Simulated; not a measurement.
## SiO2 (P4_2/mnm): V_O, q = −1

Aim: the structure, spin and electronic states of V_O in SiO2 (P4_2/mnm) with charge −1. The model is a cell of 96 host atoms with 1 O taken out.

Calculated with an electronic-structure code; plane-wave PAW DFT, r2SCAN and PBEsol; relaxation and single points of a defect supercell at fixed charge in a uniform background.

## Step 1: The structure

The cell holds 95 atoms: 32 Si and 63 O. Cell: a = 9.926 Å, b = 9.926 Å, c = 11.836 Å, α = 53.4°, β = 53.4°, γ = 73.2°. It derives from SiO2 (space group P4_2/mnm). Nearest the centre at fractional (0.528, 0.722, 0.375): Si74 at 1.76 Å, Si84 at 1.76 Å, Si28 at 1.81 Å, O82 at 2.30 Å, O78 at 2.53 Å, O80 at 2.53 Å, O88 at 2.53 Å, O79 at 2.53 Å. The cell carries charge −1.

The host's dielectric constants go in as inputs: (3.41, 3.41, 3.58) for the electrons alone, (11.60, 11.60, 9.01) with the ions, computed on the host (DFPT, PBEsol, on the r2SCAN cell), and a cell off the functional's own equilibrium shifts the ionic part.

The cell's shortest repeat is 9.9 Å.

The run is spin-polarised, with the moment locked to 1 μB.

## Step 2: Relaxing the atoms, r2SCAN

Random displacements of about 0.05 Å break the site symmetry at the start, so that the relaxation can reach a distorted minimum if there is one. Forces are taken at one point at (¼, ¼, ¼). The cell holds 1 electron more than the neutral one, with a uniform background that keeps it neutral on the whole. The electron count is odd, so at least one spin is unpaired; this run locks the moment at 1 μB.

qm1_M1.relax/input.yaml reads:

```yaml
crystal:
  lattice:
    - [0.0, 8.36959071, 5.3368095]
    - [8.36959071, 0.0, 5.3368095]
    - [8.36959071, 8.36959071, 0.0]
  atoms:
    - { symbol: Si, position: [0.0, 0.0, 0.0] }
    - { symbol: Si, position: [0.25, 0.25, 0.25] }
[... 1 atom line left out ...]
    - { symbol: Si, position: [0.375, 0.375, 0.375] }
[... 6 atom lines left out ...]
    - { symbol: O, position: [0.22194833, 0.02805167, 0.375] }
[... 2 atom lines left out ...]
    - { symbol: Si, position: [0.25, 0.25, 0.75] }
[... 1 atom line left out ...]
    - { symbol: Si, position: [0.375, 0.375, 0.875] }
[... 5 atom lines left out ...]
    - { symbol: O, position: [0.27805167, 0.47194833, 0.625] }
[... 1 atom line left out ...]
    - { symbol: O, position: [0.47194833, 0.27805167, 0.625] }
[... 1 atom line left out ...]
    - { symbol: Si, position: [0.25, 0.75, 0.25] }
[... 1 atom line left out ...]
    - { symbol: Si, position: [0.375, 0.875, 0.375] }
    - { symbol: O, position: [0.0, 0.5, 0.15305167] }
    - { symbol: O, position: [0.25, 0.75, 0.40305167] }
    - { symbol: O, position: [0.0, 0.5, 0.34694833] }
[... 2 atom lines left out ...]
    - { symbol: O, position: [0.27805167, 0.97194833, 0.125] }
    - { symbol: O, position: [0.22194833, 0.52805167, 0.375] }
    - { symbol: O, position: [0.47194833, 0.77805167, 0.125] }
[... 1 atom line left out ...]
    - { symbol: Si, position: [0.25, 0.75, 0.75] }
    - { symbol: Si, position: [0.125, 0.625, 0.625] }
[... 4 atom lines left out ...]
    - { symbol: O, position: [0.25, 0.75, 0.59694833] }
[... 1 atom line left out ...]
    - { symbol: O, position: [0.27805167, 0.97194833, 0.625] }
    - { symbol: O, position: [0.22194833, 0.52805167, 0.875] }
    - { symbol: O, position: [0.47194833, 0.77805167, 0.625] }
    - { symbol: Si, position: [0.5, 0.0, 0.0] }
[... 1 atom line left out ...]
    - { symbol: Si, position: [0.625, 0.125, 0.125] }
    - { symbol: Si, position: [0.875, 0.375, 0.375] }
    - { symbol: O, position: [0.5, 0.0, 0.15305167] }
[... 1 atom line left out ...]
    - { symbol: O, position: [0.5, 0.0, 0.34694833] }
[... 2 atom lines left out ...]
    - { symbol: O, position: [0.77805167, 0.47194833, 0.125] }
    - { symbol: O, position: [0.72194833, 0.02805167, 0.375] }
[... 1 atom line left out ...]
    - { symbol: Si, position: [0.5, 0.0, 0.5] }
[... 6 atom lines left out ...]
    - { symbol: O, position: [0.75, 0.25, 0.59694833] }
[... 1 atom line left out ...]
    - { symbol: O, position: [0.77805167, 0.47194833, 0.625] }
    - { symbol: O, position: [0.72194833, 0.02805167, 0.875] }
[... 2 atom lines left out ...]
    - { symbol: Si, position: [0.75, 0.75, 0.25] }
    - { symbol: Si, position: [0.625, 0.625, 0.125] }
    - { symbol: Si, position: [0.875, 0.875, 0.375] }
[... 1 atom line left out ...]
    - { symbol: O, position: [0.75, 0.75, 0.40305167] }
    - { symbol: O, position: [0.5, 0.5, 0.34694833] }
    - { symbol: O, position: [0.75, 0.75, 0.09694833] }
    - { symbol: O, position: [0.77805167, 0.97194833, 0.125] }
    - { symbol: O, position: [0.72194833, 0.52805167, 0.375] }
    - { symbol: O, position: [0.97194833, 0.77805167, 0.125] }
    - { symbol: Si, position: [0.5, 0.5, 0.5] }
[... 1 atom line left out ...]
    - { symbol: Si, position: [0.625, 0.625, 0.625] }
    - { symbol: Si, position: [0.875, 0.875, 0.875] }
    - { symbol: O, position: [0.5, 0.5, 0.65305167] }
[... 6 atom lines left out ...]
    - { symbol: O, position: [0.97194833, 0.77805167, 0.625] }
  host:
    repeats: [2, 2, 2]
    atoms:
      - { symbol: Si, position: [0.0, 0.0, 0.0] }
      - { symbol: Si, position: [0.5, 0.5, 0.5] }
      # ... 10 more atoms of the perfect host
total_charge: -1
basis:
  ecutwfc: 500
  xc_grid: 2
hamiltonian:
  xc: r2scan
  pseudopotentials: { kind: paw, paw: { folder: soft_1 } }
kpoints:
  mp_grid: { grid: [1, 1, 1], shift: [0.25, 0.25, 0.25] }
magnetization:
  spin_polarized: true
  initial_magnetization: 1
  spin_locking: { lock_magnetization: hard }
scf:
  occupations: { method: fixed }
  max_iter: 60
output:
  forces: true
  charged_corrections:
    epsilon: [3.41, 3.41, 3.58]
    static_epsilon: [11.6, 11.6, 9.01]
    defect_position: [0.528052, 0.721948, 0.375]
relax:
  f_tol: 0.02
  max_steps: 80
  random_displacement: { amplitude: 0.05, seed: 8896 }
checkpoint:
  write: "../qm1_M1.relax.run"
  compress: false
  write_wavefunctions: true
  write_every: 100000
```

Run with:

```
dft run input.yaml --threads 8 --pin off --max-ram 22609MiB --backend cpu --events-out ev --progress --plain --runs-dir out
```

Numbers of over 12 decimals in the logs are rounded to 6 here.

The log of the run:

```text
[... repeated set-up lines and file paths are left out, and long positions are rounded to six places ...]
Warning: This run holds its total moment fixed (magnetization.spin_locking.lock_magnetization: hard) and mixes its density by anderson or broyden (scf.mixing.algorithm, typed or taken by auto). [...]
Engine: dft, aarch64-unknown-linux-gnu
Pseudopotentials: kind: paw
Pseudopotential: Si, paw, valence charge 4, recommended cutoff 500 eV (meta_gga), soft_1/Si.paw
Pseudopotential: O, paw, valence charge 6, recommended cutoff 500 eV (meta_gga), soft_1/O.paw
Functional definition: r2SCAN
  parameter k0 = 0.174
  parameter k1 = 0.065
  parameter a1 = 4.9479
  exchange = r2scan_x(k0 = k0, k1 = k1, a1 = a1)
  correlation = r2scan_c
Crystal: 95 atoms, lattice volume = 747.688 Å³
Basis set: ecut = 500 eV, 18959 PW (Γ), exchange–correlation on 150×150×180 points (8 copies of the dense FFT grid, shifted against one another)
Bands: 349, of which v1, the nominal top of the filled ones, is band 254 counted from 1 (253 counted from 0)
Symmetry: 1 space group operations
k-points: 1
Non-local potential: Si, projectors of the file, l = 0: 2, l = 1: 2, l = 2: 1
Non-local potential: O, projectors of the file, l = 0: 2, l = 1: 2, l = 2: 1
PAW form: soft (Blöchl's): semilocal exchange-correlation on the pseudo side does not see the compensation charge
PAW frozen core: Si, regenerated for the run's functional (the file was generated under x = pbe(κ = 0.804, μ = 0.219515), c = pbe(β = 0.066725))
PAW frozen core: O, regenerated for the run's functional (the file was generated under x = pbe(κ = 0.804, μ = 0.219515), c = pbe(β = 0.066725))
PAW one-centre angular grid: Si, 302 points (default); XC on 160 Gauss nodes
PAW one-centre angular grid: O, 302 points (default); XC on 160 Gauss nodes
Initial density: superposition of atomic densities (chi_scale 0.1, normalization cell, long waves kept (reshape's long-wave potential 0.18 eV rms))
Starting moments: Σ|m| = 1 μB on 95 of 95 sites
Initial wavefunctions: pseudopotential atomic-orbital guess
Functional: x = r2scan, c = r2scan; τ floored in thin density (d = 2e-4 eV/Å³)
SCF iter   1: F=—  HF=-56372.346865 eV  |F-HF|=—  |Δ(HF+E_count)|=         —  Δρ=7.16e-2 (↑7.13e-2 ↓7.16e-2)  dr2=1.29e2  dr2_τ=4.36e0  dr2_m=1.21e-1  M=1.000 μB ∫|m|=1.022 μB  β_m=1.20  ethr=3.10e-3  ⟨swp⟩=5.0  Hψ=2264  notcnv=0  defer=186
preconditioner: auto → Resta (q_TF=auto, 2.557 Å⁻¹)  ε∞=3.1  [insulator: Δε(μ)=0.139 eV  Ē_g=20.859 eV  n_scr=200 (ndim 8)  ℏωp=30.6 eV  f_vac=0.000  ε∞_Penn≈3.1]
spin=Collinear: Resta preconditioning applied to the charge; magnetization (m = ρ↑ − ρ↓) channel mixes plain (no charge-response kernel on spin).
SCF iter   2: F=—  HF=-56356.935502 eV  |F-HF|=—  |Δ(HF+E_count)|=    1.54e1  Δρ=3.91e-2 (↑3.91e-2 ↓3.90e-2)  dr2=3.90e1  dr2_τ=4.04e-1  dr2_m=8.20e-3  M=1.000 μB ∫|m|=1.204 μB  β_m=1.20  ethr=3.10e-3  ⟨swp⟩=3.0  Hψ=1222  notcnv=0  defer=187  κ⁻¹=1.0e0(r=1)
SCF iter   3: F=—  HF=-56355.772724 eV  |F-HF|=—  |Δ(HF+E_count)|=    1.16e0  Δρ=1.86e-2 (↑1.86e-2 ↓1.86e-2)  dr2=4.89e0  dr2_τ=9.08e-2  dr2_m=3.21e-3  M=1.000 μB ∫|m|=1.507 μB  β_m=1.20  ethr=3.10e-3  ⟨swp⟩=3.0  Hψ=1113  notcnv=0  defer=187  κ⁻¹=6.1e-2(r=2)
SCF iter   4: F=—  HF=-56356.561867 eV  |F-HF|=—  |Δ(HF+E_count)|=   7.89e-1  Δρ=1.20e-2 (↑1.17e-2 ↓1.20e-2)  dr2=1.45e0  dr2_τ=4.27e-2  dr2_m=1.62e-3  M=1.000 μB ∫|m|=1.492 μB  β_m=1.20  ethr=9.65e-4  ⟨swp⟩=4.0  Hψ=1069  notcnv=0  defer=187  κ⁻¹=7.4e-3(r=3)
SCF iter   5: F=—  HF=-56356.856791 eV  |F-HF|=—  |Δ(HF+E_count)|=   2.95e-1  Δρ=1.73e-3 (↑1.73e-3 ↓1.51e-3)  dr2=7.92e-2  dr2_τ=8.73e-4  dr2_m=2.87e-3  M=1.000 μB ∫|m|=1.398 μB  β_m=1.20  ethr=2.86e-4  ⟨swp⟩=4.0  Hψ=1132  notcnv=0  defer=187  κ⁻¹=2.8e-4(r=4)
SCF iter   6: F=—  HF=-56356.861511 eV  |F-HF|=—  |Δ(HF+E_count)|=   4.72e-3  Δρ=1.40e-3 (↑1.40e-3 ↓1.05e-3)  dr2=4.73e-2  dr2_τ=5.15e-4  dr2_m=1.17e-3  M=1.000 μB ∫|m|=1.325 μB  β_m=1.20  ethr=1.56e-5  ⟨swp⟩=4.5  Hψ=878  notcnv=0  defer=187  κ⁻¹=1.3e-4(r=5)
SCF iter   7: F=—  HF=-56356.867403 eV  |F-HF|=—  |Δ(HF+E_count)|=   5.89e-3  Δρ=9.83e-4 (↑9.83e-4 ↓6.17e-4)  dr2=2.48e-2  dr2_τ=1.09e-4  dr2_m=4.66e-4  M=1.000 μB ∫|m|=1.225 μB  β_m=1.20  ethr=9.33e-6  ⟨swp⟩=5.5  Hψ=895  notcnv=0  defer=187  κ⁻¹=1.6e-5(r=6)
SCF iter   8: F=—  HF=-56356.865720 eV  |F-HF|=—  |Δ(HF+E_count)|=   1.68e-3  Δρ=6.89e-4 (↑6.89e-4 ↓5.23e-4)  dr2=1.28e-2  dr2_τ=6.79e-5  dr2_m=2.21e-4  M=1.000 μB ∫|m|=1.218 μB  β_m=1.20  ethr=4.90e-6  ⟨swp⟩=4.0  Hψ=656  notcnv=0  defer=187  κ⁻¹=1.4e-5(r=7)
SCF iter   9: F=—  HF=-56356.863542 eV  |F-HF|=—  |Δ(HF+E_count)|=   2.18e-3  Δρ=2.75e-4 (↑2.75e-4 ↓2.52e-4)  dr2=1.82e-3  dr2_τ=1.67e-5  dr2_m=2.10e-4  M=1.000 μB ∫|m|=1.175 μB  β_m=1.20  ethr=2.52e-6  ⟨swp⟩=5.0  Hψ=1009  notcnv=0  defer=187  κ⁻¹=4.4e-6(r=8)
SCF iter  10: F=—  HF=-56356.865482 eV  |F-HF|=—  |Δ(HF+E_count)|=   1.94e-3  Δρ=2.81e-4 (↑2.81e-4 ↓1.34e-4)  dr2=1.38e-3  dr2_τ=9.62e-6  dr2_m=1.76e-4  M=1.000 μB ∫|m|=1.179 μB  β_m=1.20  ethr=3.59e-7  ⟨swp⟩=3.5  Hψ=1097  notcnv=0  defer=187  κ⁻¹=8.2e-6(r=8)
SCF iter  11: F=—  HF=-56356.866623 eV  |F-HF|=—  |Δ(HF+E_count)|=   1.14e-3  Δρ=2.70e-4 (↑2.70e-4 ↓1.11e-4)  dr2=1.13e-3  dr2_τ=9.21e-6  dr2_m=1.42e-4  M=1.000 μB ∫|m|=1.201 μB  β_m=1.20  ethr=2.71e-7  ⟨swp⟩=4.0  Hψ=1111  notcnv=0  defer=187  κ⁻¹=1.3e-5(r=8)
SCF iter  12: F=—  HF=-56356.867084 eV  |F-HF|=—  |Δ(HF+E_count)|=   4.61e-4  Δρ=2.46e-4 (↑2.46e-4 ↓1.10e-4)  dr2=9.49e-4  dr2_τ=8.59e-6  dr2_m=1.09e-4  M=1.000 μB ∫|m|=1.213 μB  β_m=1.20  ethr=2.24e-7  ⟨swp⟩=3.5  Hψ=908  notcnv=0  defer=187  κ⁻¹=4.7e-6(r=8)
SCF iter  13: F=—  HF=-56356.868023 eV  |F-HF|=—  |Δ(HF+E_count)|=   9.39e-4  Δρ=1.13e-4 (↑1.13e-4 ↓8.64e-5)  dr2=2.16e-4  dr2_τ=3.59e-6  dr2_m=1.30e-5  M=1.000 μB ∫|m|=1.255 μB  β_m=1.20  ethr=1.87e-7  ⟨swp⟩=4.5  Hψ=1449  notcnv=0  defer=187  κ⁻¹=9.2e-5(r=8)
SCF iter  14: F=—  HF=-56356.868094 eV  |F-HF|=—  |Δ(HF+E_count)|=   7.14e-5  Δρ=4.08e-5 (↑4.08e-5 ↓3.96e-5)  dr2=4.21e-5  dr2_τ=6.86e-7  dr2_m=5.30e-7  M=1.000 μB ∫|m|=1.270 μB  β_m=1.20  ethr=4.27e-8  ⟨swp⟩=4.0  Hψ=1172  notcnv=0  defer=187  κ⁻¹=6.8e-5(r=8)
SCF iter  15: F=—  HF=-56356.868101 eV  |F-HF|=—  |Δ(HF+E_count)|=   6.75e-6  Δρ=2.97e-5 (↑2.97e-5 ↓1.65e-5)  dr2=1.22e-5  dr2_τ=1.20e-7  dr2_m=1.35e-6  M=1.000 μB ∫|m|=1.270 μB  β_m=1.20  ethr=8.31e-9  ⟨swp⟩=3.0  Hψ=879  notcnv=0  defer=187  κ⁻¹=8.8e-5(r=8)
SCF iter  16: F=—  HF=-56356.868111 eV  |F-HF|=—  |Δ(HF+E_count)|=   9.76e-6  Δρ=1.61e-5 (↑1.61e-5 ↓7.38e-6)  dr2=3.46e-6  dr2_τ=3.31e-8  dr2_m=3.76e-7  M=1.000 μB ∫|m|=1.267 μB  β_m=1.20  ethr=1.97e-9  ⟨swp⟩=5.5  Hψ=2073  notcnv=0  κ⁻¹=6.0e-5(r=8)
[...]
SCF iter   1: F=—  HF=-56361.117193 eV  |F-HF|=—  |Δ(HF+E_count)|=         —  Δρ=9.72e-5 (↑9.72e-5 ↓9.69e-5)  dr2=1.66e-4  dr2_τ=4.48e-4  dr2_m=6.57e-7  M=1.000 μB ∫|m|=1.131 μB  β_m=1.20  ethr=2.63e-7  ⟨swp⟩=4.5  Hψ=1366  notcnv=0  defer=187
SCF iter   2: F=—  HF=-56361.117317 eV  |F-HF|=—  |Δ(HF+E_count)|=   1.25e-4  Δρ=7.29e-5 (↑7.28e-5 ↓7.29e-5)  dr2=9.59e-5  dr2_τ=9.17e-7  dr2_m=1.57e-8  M=1.000 μB ∫|m|=1.131 μB  β_m=1.20  ethr=3.26e-8  ⟨swp⟩=2.0  Hψ=1155  notcnv=0  defer=180  κ⁻¹=1.0e0(r=1)
SCF iter   3: F=—  HF=-56361.117976 eV  |F-HF|=—  |Δ(HF+E_count)|=   6.59e-4  Δρ=2.79e-5 (↑2.79e-5 ↓2.78e-5)  dr2=1.30e-5  dr2_τ=2.75e-7  dr2_m=1.70e-8  M=1.000 μB ∫|m|=1.131 μB  β_m=1.20  ethr=1.89e-8  ⟨swp⟩=2.5  Hψ=891  notcnv=0  defer=180  κ⁻¹=8.6e-2(r=2)
SCF iter   4: F=—  HF=-56361.117977 eV  |F-HF|=—  |Δ(HF+E_count)|=   1.04e-6  Δρ=1.09e-5 (↑1.09e-5 ↓1.07e-5)  dr2=1.33e-6  dr2_τ=3.42e-8  dr2_m=1.66e-9  M=1.000 μB ∫|m|=1.131 μB  β_m=1.20  ethr=2.56e-9  ⟨swp⟩=2.0  Hψ=965  notcnv=0  defer=180  κ⁻¹=6.3e-4(r=3)
SCF iter   5: F=—  HF=-56361.117978 eV  |F-HF|=—  |Δ(HF+E_count)|=   3.63e-7  Δρ=4.56e-6 (↑4.30e-6 ↓4.56e-6)  dr2=2.21e-7  dr2_τ=7.86e-9  dr2_m=1.76e-9  M=1.000 μB ∫|m|=1.131 μB  β_m=1.20  ethr=2.62e-10  ⟨swp⟩=3.0  Hψ=1026  notcnv=0  defer=180  κ⁻¹=2.3e-4(r=4)
SCF iter   6: F=-56361.117978 eV  HF=-56361.117978 eV  |F-HF|=9.61e-9  |Δ(HF+E_count)|=   6.03e-8  Δρ=1.25e-6 (↑1.24e-6 ↓1.25e-6)  dr2=2.02e-8  dr2_τ=6.67e-10  dr2_m=3.03e-10  M=1.000 μB ∫|m|=1.131 μB  ethr=1.97e-11  ⟨swp⟩=4.0  Hψ=1655  notcnv=0
SCF 9 converged in 6 iterations: F = -56361.117978 eV  dr2 = 2.02e-8
relax step   9: F+E_penalty+E_count = -56361.11797769 eV  Δ(F+E_penalty+E_count) = -1.538e-4 eV  max|allowed force component| = 6.580e-3 eV/Å  Δτ_max = 0.0024 Å  (6 SCF iters, accepted)
NSCF: frozen V_eff on 1 k-points
the band table was solved once a step of the walk had ended and its energy, with any forces and stress, was formed, with the checks that follow a solve (3525 applications of the Hamiltonian). They found nothing against the state; [...]
iter 1 solved again at ethr=3.98e-12 eV; its pass at ethr=3.10e-3 eV (dr2=2.02e-8 eV) is discarded
SCF iter   1: F=—  HF=-56361.117978 eV  |F-HF|=—  |Δ(HF+E_count)|=         —  Δρ=1.25e-6 (↑1.24e-6 ↓1.25e-6)  dr2=2.02e-8  dr2_τ=6.67e-10  dr2_m=3.03e-10  M=1.000 μB ∫|m|=1.131 μB  β_m=1.20  ethr=3.98e-12  ⟨swp⟩=1.0  Hψ=1942  notcnv=0
SCF iter   2: F=-56361.117978 eV  HF=-56361.117978 eV  |F-HF|=6.88e-9  |Δ(HF+E_count)|=   5.80e-9  Δρ=8.65e-7 (↑8.65e-7 ↓8.62e-7)  dr2=9.85e-9  dr2_τ=3.28e-10  dr2_m=1.11e-11  M=1.000 μB ∫|m|=1.131 μB  ethr=3.98e-12  ⟨swp⟩=3.0  Hψ=1215  notcnv=0
SCF 10 converged in 2 iterations: F = -56361.117978 eV  dr2 = 9.85e-9
NSCF: frozen V_eff on 1 k-points
the band table was solved once a step of the walk had ended and its energy, with any forces and stress, was formed, with the checks that follow a solve (2247 applications of the Hamiltonian). They found nothing against the state; [...]
SCF converged after 2 iterations
Stability not checked: this state was not tested for a lower state beside it, because the mixer in use, unlike msr1, does not test its closes by its own steps (another_mixer; see scf.mixing.algorithm and scf.lower_state_search)
Magnetization: 1.0000 μB (254.0000 up, 253.0000 down)
Absolute magnetization: 1.1321 μB (∫|ρ↑−ρ↓|, with the PAW one-centre terms)
Spin contamination: 0.0071 ħ² per cell (⟨S²⟩ above its minimum at these occupations)
Per-site moments (μB) at R_I (Å): [(-0.000127649, 0.725081), (-4.4881611793066195e-6, 0.721305), (-3.491400699820005e-6, 0.727272), [... 92 left out ...]
Free energy (F): -56361.117978 eV
Harris-Foulkes:  -56361.117978 eV  (|F-HF|=6.88e-9)
Internal energy: -56361.117978 eV  (E = F + TS)
E sigma→0 (E₀):  -56361.117978 eV
Fermi energy:    14.641668 (↑ 14.641668, ↓ 11.149181) eV
--- Per-component energies (eV) ---
  E_band       = 626.471492
  E_kinetic    = 12537.472162
  E_local      = -19526.516391  (includes V_loc(G=0)·N_el)
  E_nonlocal   = 3882.090696
  E_hartree    = 7243.284899
  E_xc         = -6290.329906
  E_vxc        = -8266.917897  (∫ρ·V_xc dr)
  E_paw        = -27034.645446  (= ΣΔE_a)
  E_vpaw       = -2977.658396  (= ΣTr[D̂ρ^β])
  E_aug_tail   = 0.019738  (compensation charges beyond the density's cutoff)
  E_vtau       = 491.412206  (kinetic-family band-sum trace: ∫τ·v_τ [+ j·A + Jᵃ·Aᵃ] dr)
  E_ewald      = -27168.035578
  E_core_change = -4.458150  (= ΣΔE_core)
  E_smearing   = -0.000000  (= −TS)
  E_closure    = -0.000000  (closes the sum)
  E_deformation_potential = -19.073197  (in the stress; not in F)
  Σ components = -56361.117978   (vs F -56361.117978, Δ=0.00e0)
--- Forces (eV/Å), atoms counted from 1 ---
  atom   1  Si     0.00169645    -0.00163596    -0.00076480
  atom   2  Si     0.00024062    -0.00070947    -0.00011263
  [... 25 atoms left out ...]
  atom  28  Si     0.00042291    -0.00110479    -0.00111925
  [... 1 atom left out ...]
  atom  30  O      0.00305331     0.00363019     0.00147600
  [... 22 atoms left out ...]
  atom  53  O      0.00364074     0.00660409    -0.00095407
  [... 1 atom left out ...]
  atom  55  O     -0.00484273    -0.00447489    -0.00108711
  [... 18 atoms left out ...]
  atom  74  Si     0.00473579    -0.00072440    -0.00064324
  [... 3 atoms left out ...]
  atom  78  O     -0.00627410     0.00504422     0.00030828
  atom  79  O     -0.00307247    -0.00164373    -0.00202188
  atom  80  O     -0.00511994     0.00162234     0.00226927
  [... 1 atom left out ...]
  atom  82  O      0.00524358     0.00204663     0.00158997
  [... 1 atom left out ...]
  atom  84  Si     0.00137367    -0.00003634    -0.00231353
  [... 11 atoms left out ...]
  max |Σ_I F_I| component: 4.89e-3 eV/Å
--- Charged-cell corrections in eV (Makov–Payne, q = -1.000 e, ε = [11.600, 11.600, 9.010]) ---
  F (periodic)     = -56361.117978  (uncorrected; the corrections below are reported, never added to it)
  E_corr1          = +0.214881  (monopole, q²α_M/2ε̄L, of the cell on which ε is isotropic)
  F Makov-Payne    = -56360.903097  (F + E_corr1; no measured alignment; for a localised charge, not one spread in a band: unchecked)
  no potential alignment in this run, which stands beside a crystal: run the host's input off dft write-host-input, and read the two finished runs by dft place-levels (neither reads a slab, a wire or a sheet, whose cell leaves a vacuum)
--- Band table (eV) ---
  k-point 0 ↑: bands = ["-13.4481", "-12.7658", "-12.5362", "-12.5267", [... 341 left out ...] "23.7549", "23.8120", "23.8501", "23.8831"]
  k-point 0 ↓: bands = ["-13.4433", "-12.7623", "-12.5348", "-12.5211", [... 341 left out ...] "23.7707", "23.8235", "23.8704", "23.8991"]
--- Relaxed structure (9 steps of the walk, 8 accepted, 0 SCFs on fresh bases) ---
  F+E_penalty+E_count = -56361.11797769 eV   max|allowed force component| = 6.580e-3 eV/Å
  atoms:
    - { symbol: Si, position: [-0.002438, -0.003348, 0.003134] }
    - { symbol: Si, position: [0.252997, 0.249386, 0.249042] }
    [... 25 atoms left out ...]
    - { symbol: Si, position: [0.376187, 0.873917, 0.375177] }
    [... 1 atom left out ...]
    - { symbol: O, position: [0.240869, 0.749166, 0.405866] }
    [... 22 atoms left out ...]
    - { symbol: O, position: [0.501212, 0.009057, 0.145651] }
    [... 1 atom left out ...]
    - { symbol: O, position: [0.501048, 0.009195, 0.344435] }
    [... 18 atoms left out ...]
    - { symbol: Si, position: [0.736241, 0.738063, 0.263046] }
    [... 3 atoms left out ...]
    - { symbol: O, position: [0.747587, 0.748775, 0.406108] }
    - { symbol: O, position: [0.501465, 0.502602, 0.344148] }
    - { symbol: O, position: [0.747527, 0.748772, 0.098135] }
    [... 1 atom left out ...]
    - { symbol: O, position: [0.736668, 0.513545, 0.375076] }
    [... 1 atom left out ...]
    - { symbol: Si, position: [0.512109, 0.514239, 0.487062] }
    [... 11 atoms left out ...]
```

Run time: 4.4 min. Hardware: 8 threads of Arm Neoverse V2, shared host; peak memory 4.2 GiB; 33 min of CPU time.

(Continued in part 2 of 2.)

[Logs are printed without paths, hosts, clocks, repeated set-up lines and the standing remarks that a program may print on its own settings, such as how far it seeks lower states.]

[Hosts, paths, dates, database ids (printed as entryN), source tags and the programs' standing remarks are cut or masked in the printed files.]

[A defect's name tells the site on which it was built; relaxed atoms can leave that site.]

[For some hosts the program warned that the k-mesh of the response run may be too coarse for force constants and the static dielectric constant; such warnings are not shown here.]
